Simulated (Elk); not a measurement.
# Collinear magnetic orders of SrMn2P2 with Elk, part 2 of 3

Does SrMn2P2 prefer parallel or opposed moments, or none?

Elk 11.2.3 (patched build); PBE; all-electron APW+lo, Dirac cores, scalar-relativistic bands.

So far, largest spin moment in the muffin-tin sphere (μB): step 2 (run 1 (ferro ++)) 2.06.

## (3) Order 2, typed as antiferro +-

Reversing part of the moments tests the sign of the couplings between them.

Contents of elk.in:

```
tasks
  0

xctype
  20

reducebf
  0.5

epsengy
  1e-05

maxscl
  100

rgkmax
  7.0

nempty
  12

swidth
  0.003

lmaxi
  3

spinpol
  .true.

sppath
  './'

avec
  7.27870795991 0.00000000000 0.00000000000
  -3.63935397995 6.30354600004 0.00000000000
  0.00000000000 0.00000000000 13.46571026337

atoms
  3
  'Sr.in'
  1
  0.0000000000 0.0000000000 0.0000000000   0.000000 0.000000 0.000000
  'Mn.in'
  2
  0.6666666700 0.3333333300 0.3877740000   0.000000 0.000000 -0.175000
  0.3333333300 0.6666666700 0.6122260000   0.000000 0.000000 0.175000
  'P.in'
  2
  0.6666666700 0.3333333300 0.7059410000   0.000000 0.000000 0.000000
  0.3333333300 0.6666666700 0.2940590000   0.000000 0.000000 0.000000

ngridk
  8 8 4
```

Started as:

```console
$ OMP_NUM_THREADS=2 elk
```

Numbers of over 12 decimals in the logs are rounded to 6 here.

The log of the run:

```text
Warning(gndstate): core states of species 3 leak from the muffin-tin :   0.8808549575E-03

--- INFO.OUT ---
┌─────────────────────────┐
│ Elk code version 11.2.3 │
└─────────────────────────┘

All units are atomic (Hartree, Bohr, etc.)

┌─────────────────────────────────────────────────┐
│ Ground-state run starting from atomic densities │
└─────────────────────────────────────────────────┘

Lattice vectors :
   7.278707960       0.000000000       0.000000000
  -3.639353980       6.303546000       0.000000000
   0.000000000       0.000000000       13.46571026

Species : 1 (Sr)
 parameters loaded from : Sr.in
 name : strontium
 nuclear charge    :   -38.00000000
 electronic charge :    38.00000000
 atomic mass :    159721.4892
 muffin-tin radius :    2.600000000
 number of radial points in muffin-tin :   1193
 inner part over the whole radius :   0.9909106339E-02
 number on inner part of muffin-tin    :    847
 approximate nuclear radius :   0.8067967193E-04
 number of mesh points to nuclear radius :    415
 atomic positions (lattice), magnetic fields (Cartesian) :
  1 :   0.00000000  0.00000000  0.00000000    0.00000000  0.00000000  0.00000000

Species : 2 (Mn)
 parameters loaded from : Mn.in
 name : manganese
 nuclear charge    :   -25.00000000
 electronic charge :    25.00000000
 atomic mass :    100145.9370
 muffin-tin radius :    2.209223289
 number of radial points in muffin-tin :    993
 inner part over the whole radius :   0.9885921301E-02
 number on inner part of muffin-tin    :    698
 approximate nuclear radius :   0.7074591925E-04
 number of mesh points to nuclear radius :    332
 atomic positions (lattice), magnetic fields (Cartesian) :
  1 :  -0.33333333  0.33333333  0.38777400    0.00000000  0.00000000 -0.17500000
  2 :   0.33333333 -0.33333333 -0.38777400    0.00000000  0.00000000  0.17500000

Species : 3 (P)
 parameters loaded from : P.in
 name : phosphorus
 nuclear charge    :   -15.00000000
 electronic charge :    15.00000000
 atomic mass :    56461.71230
 muffin-tin radius :    2.025121348
 number of radial points in muffin-tin :    793
 inner part over the whole radius :   0.9854957698E-02
 number on inner part of muffin-tin    :    552
 approximate nuclear radius :   0.6081821256E-04
 number of mesh points to nuclear radius :    250
 atomic positions (lattice), magnetic fields (Cartesian) :
  1 :  -0.33333333  0.33333333 -0.29405900    0.00000000  0.00000000  0.00000000
  2 :   0.33333333 -0.33333333  0.29405900    0.00000000  0.00000000  0.00000000

Total number of atoms per unit cell :    5
Total muffin-tin volume :    233.5312778
 ratio of muffin-tin to unit cell volume :   0.3779867435

Spin treatment :
 spin-polarised
 global magnetic field (Cartesian) :    0.000000000       0.000000000       0.000000000
 collinear magnetisation in z-direction

Number of Bravais lattice symmetries :   24
Number of crystal symmetries         :   12
Crystal has inversion symmetry
Real symmetric eigensolver will be used

k-point grid :      8     8     4
k-point offset :    0.000000000       0.000000000       0.000000000
k-point set is reduced with full crystal symmetry group
Total number of k-points :       35

Muffin-tin radius times maximum |G+k| :    7.000000000
 using average radius
Maximum |G+k| for APW functions       :    3.162072684
Maximum (1/2)|G+k|²                   :    4.999351829
Maximum |G| for potential and density :    12.00000000
Constant for pseudocharge density :    8
 order of it for each species :   15  15  15
 order of it for pair densities of each species (exact exchange by exxq0 0: 15) :   13  10   7
Radial integration step length :    1

G-vector grid sizes :     28    28    54
Number of G-vectors :    17979

Maximum angular momentum used for
 APW functions            :    8
 outer part of muffin-tin :    6
 inner part of muffin-tin :    3

Number of empty states         :     60
Total number of valence states :    172
Total number of core states    :     68

Third-order local-orbitals added for an l without core states : T
Total number of local-orbitals :     64

Exchange-correlation functional :     20     0     0
 Perdew-Burke-Ernzerhof, Phys. Rev. Lett. 77, 3865 (1996)
 gradient requirement :    1
 generalised gradient approximation (GGA)

Smearing type :    3
 Fermi-Dirac
Smearing width :   0.3000000000E-02
Effective electronic temperature (K) :    947.3250744

Mixing type :    3
 Broyden mixing, J. Phys. A: Math. Gen. 17, L317 (1984)

Kohn-Sham potential initialised from atomic data

┌──────────────────────────────┐
│ Self-consistent loop started │
└──────────────────────────────┘

┌─────────────────┐
│ Loop number : 1 │
└─────────────────┘

Energies :
 Fermi                       :     0.161213
 sum of occupied eigenvalues :     -3605.3794391086
 electron kinetic            :      6308.5606665519
 core electron kinetic       :      6006.1732692414
 Coulomb                     :     -12234.660164327
 Coulomb potential           :     -9566.5374090931
 nuclear-nuclear             :     -836.49162167541
 electron-nuclear            :     -13249.522574184
 Hartree                     :      1851.3540315328
 Madelung                    :     -7451.3914597802
 xc potential                :     -347.17352534893
 xc effective B-field        :    -0.225863
 external B-field            :      0.000000
 exchange                    :     -251.26569233371
 correlation                 :     -5.376121
 electron entropic           :    -0.30708258142363E-02
 total energy                :     -6182.7443822975
 (external B-field energy excluded from total)

Density of states at Fermi energy :    108.7018684
 (states/Hartree/unit cell)

Estimated indirect band gap :   0.2173045491E-02
 from k-point 10 to k-point 9
Estimated direct band gap   :   0.2028401114E-01
 at k-point 10

Charges :
 core                        :    68.00000000
 valence                     :    50.00000000
 interstitial                :    8.690718846
 muffin-tins (core leakage)
  species : 1 (Sr)
   atom 1                    :    35.91015275     (  0.2902403397E-04)
  species : 2 (Mn)
   atom 1                    :    23.66869088     ( -0.2199023044E-06)
   atom 2                    :    23.66869088     ( -0.2199023044E-06)
  species : 3 (P)
   atom 1                    :    13.03087332     (  0.8911063930E-03)
   atom 2                    :    13.03087332     (  0.8911063930E-03)
 total in muffin-tins        :    109.3092812
 total calculated charge     :    117.9979615
 total charge                :    118.0000000
 error                       :   0.2038525861E-02

Moments :
 interstitial                :   0.1812027208E-15
 muffin-tins
  species : 1 (Sr)
   atom 1                    :  -0.4371297560E-21
  species : 2 (Mn)
   atom 1                    :    2.398469440
   atom 2                    :   -2.398469440
  species : 3 (P)
   atom 1                    :   0.1725191204E-01
   atom 2                    :  -0.1725191204E-01
 total in muffin-tins        :  -0.8881784197E-15
 total moment                :  -0.7069756989E-15

[... earlier loops left out ...]

┌──────────────────┐
│ Loop number : 24 │
└──────────────────┘

Energies :
 Fermi                       :     0.279930
 sum of occupied eigenvalues :     -3593.5646422241
 electron kinetic            :      6308.4968771780
 core electron kinetic       :      6005.4276028660
 Coulomb                     :     -12233.492028244
 Coulomb potential           :     -9569.0033529955
 nuclear-nuclear             :     -836.49162167541
 electron-nuclear            :     -13244.603036446
 Hartree                     :      1847.6026298781
 Madelung                    :     -7448.9903517458
 xc potential                :     -332.77932877102
 xc effective B-field        :    -0.278837
 external B-field            :      0.000000
 exchange                    :     -251.09414463278
 correlation                 :     -5.375556
 electron entropic           :    -0.29562352153388E-02
 total energy                :     -6181.4678076936
 (external B-field energy excluded from total)

Density of states at Fermi energy :    103.1184195
 (states/Hartree/unit cell)

Estimated indirect band gap :   0.3471179876E-02
 from k-point 8 to k-point 9
Estimated direct band gap   :   0.1339181744E-01
 at k-point 3

Charges :
 core                        :    68.00000000
 valence                     :    50.00000000
 interstitial                :    9.016227173
 muffin-tins (core leakage)
  species : 1 (Sr)
   atom 1                    :    36.04640003     (  0.2855493873E-04)
  species : 2 (Mn)
   atom 1                    :    23.51699292     ( -0.2199034768E-06)
   atom 2                    :    23.51699292     ( -0.2199034768E-06)
  species : 3 (P)
   atom 1                    :    12.95169348     (  0.8808549575E-03)
   atom 2                    :    12.95169348     (  0.8808549575E-03)
 total in muffin-tins        :    108.9837728
 total calculated charge     :    117.9979966
 total charge                :    118.0000000
 error                       :   0.2003374774E-02

Moments :
 interstitial                :  -0.5978908158E-16
 muffin-tins
  species : 1 (Sr)
   atom 1                    :  -0.6378939799E-21
  species : 2 (Mn)
   atom 1                    :    2.658825910
   atom 2                    :   -2.658825910
  species : 3 (P)
   atom 1                    :   0.2793249841E-01
   atom 2                    :  -0.2793249841E-01
 total in muffin-tins        :  -0.4440892099E-15
 total moment                :  -0.5038782914E-15

┌──────────────────────────────┐
│ Self-consistent loop stopped │
└──────────────────────────────┘

Warning : core states of species 3 leak from the muffin-tin :   0.8808549575E-03

Wrote STATE.OUT
```

Run time: 7.7 min. Hardware: 2 threads of Arm Neoverse V2, shared host; peak memory 0.29 GiB.

Spin moment in the muffin-tin sphere by atom:

```tsv
atom	spin moment in the muffin-tin sphere (μB)
Sr1	0.00
Mn2	2.66
Mn3	-2.66
P4	0.03
P5	-0.03
```

Read from the output:

```yaml
density_of_states_at_the_fermi_level: 3.790 states/eV/cell
moment_between_the_spheres: 0 μB
magnetization: 0 μB
final_state: antiferromagnetic
```

It lies 59.3 meV a seeded atom under the first start, and its largest moment is 2.66 μB against 2.06 μB.

## (4) Order 3, typed as no spin polarisation

This run holds no moments, which gives a state to set the others against.

elk.in: that of step 3 with these lines changed.

```diff
@@ -5,5 +5,2 @@
   20
-
-reducebf
-  0.5
 
@@ -27,5 +24,2 @@
 
-spinpol
-  .true.
-
 sppath
@@ -45,4 +39,4 @@
   2
-  0.6666666700 0.3333333300 0.3877740000   0.000000 0.000000 -0.175000
-  0.3333333300 0.6666666700 0.6122260000   0.000000 0.000000 0.175000
+  0.6666666700 0.3333333300 0.3877740000   0.000000 0.000000 0.000000
+  0.3333333300 0.6666666700 0.6122260000   0.000000 0.000000 0.000000
   'P.in'
```

Started as:

```console
$ OMP_NUM_THREADS=2 elk
```

The log of the run:

```text
Warning(gndstate): core states of species 3 leak from the muffin-tin :   0.8737972180E-03

--- INFO.OUT ---
┌─────────────────────────┐
│ Elk code version 11.2.3 │
└─────────────────────────┘

All units are atomic (Hartree, Bohr, etc.)

┌─────────────────────────────────────────────────┐
│ Ground-state run starting from atomic densities │
└─────────────────────────────────────────────────┘

Lattice vectors :
   7.278707960       0.000000000       0.000000000
  -3.639353980       6.303546000       0.000000000
[...]
atom 2                    :    23.54101943     ( -0.2199030664E-06)
  species : 3 (P)
   atom 1                    :    12.91627701     (  0.8737972180E-03)
   atom 2                    :    12.91627701     (  0.8737972180E-03)
 total in muffin-tins        :    108.9601234
 total calculated charge     :    117.9980127
 total charge                :    118.0000000
 error                       :   0.1987309583E-02

┌──────────────────────────────┐
│ Self-consistent loop stopped │
└──────────────────────────────┘

Warning : core states of species 3 leak from the muffin-tin :   0.8737972180E-03

Wrote STATE.OUT

[key lines of the parts left out:]
total energy                :     -6181.4475039418
```

Elapsed: 47 s, on 2 threads; peak memory 0.14 GiB; 90 s of CPU time.

Read from the output:

```
density of states at the Fermi level : 7.562 states/eV/cell
final state                          : non-magnetic (no spin polarisation)
```

It lies 217 meV a seeded atom over the first start.

## (5) The states side by side

These are free energies at a smearing of 0.0816 eV, so its entropy term is in the differences. They are divided by the number of seeded atoms, so that cells of unlike size compare.

Orders:

```tsv
start	final state	typed order kept	energy over the lowest (meV a seeded atom)	largest sphere moment (μB)	net moment (μB a primitive cell)	DOS at the Fermi level (states/eV a primitive cell)	mesh matched	CPU time (s)
ferro ++	ferromagnetic	yes	59.32	2.06	4.136	3.538	yes	832.3
antiferro +-	antiferromagnetic	yes	0	2.659	0	3.79	yes	909.2
no spin polarisation	non-magnetic	-	276.2	0	0	7.562	yes	90.5
```

(Continued in part 3 of 3.)

[Logs and program files are shortened in this print: banners, set-up blocks, solver, clock and traceback lines can be left out without a mark of their own.]

[Logs are printed without paths, hosts, clocks, repeated set-up lines and the standing remarks that a program may print on its own settings, such as how far it seeks lower states.]

[Hosts, paths, dates, database ids (printed as entryN), source tags and the programs' standing remarks are cut or masked in the printed files.]

[Where a cell is said to come from a database of computed structures, the database is the Materials Project.]
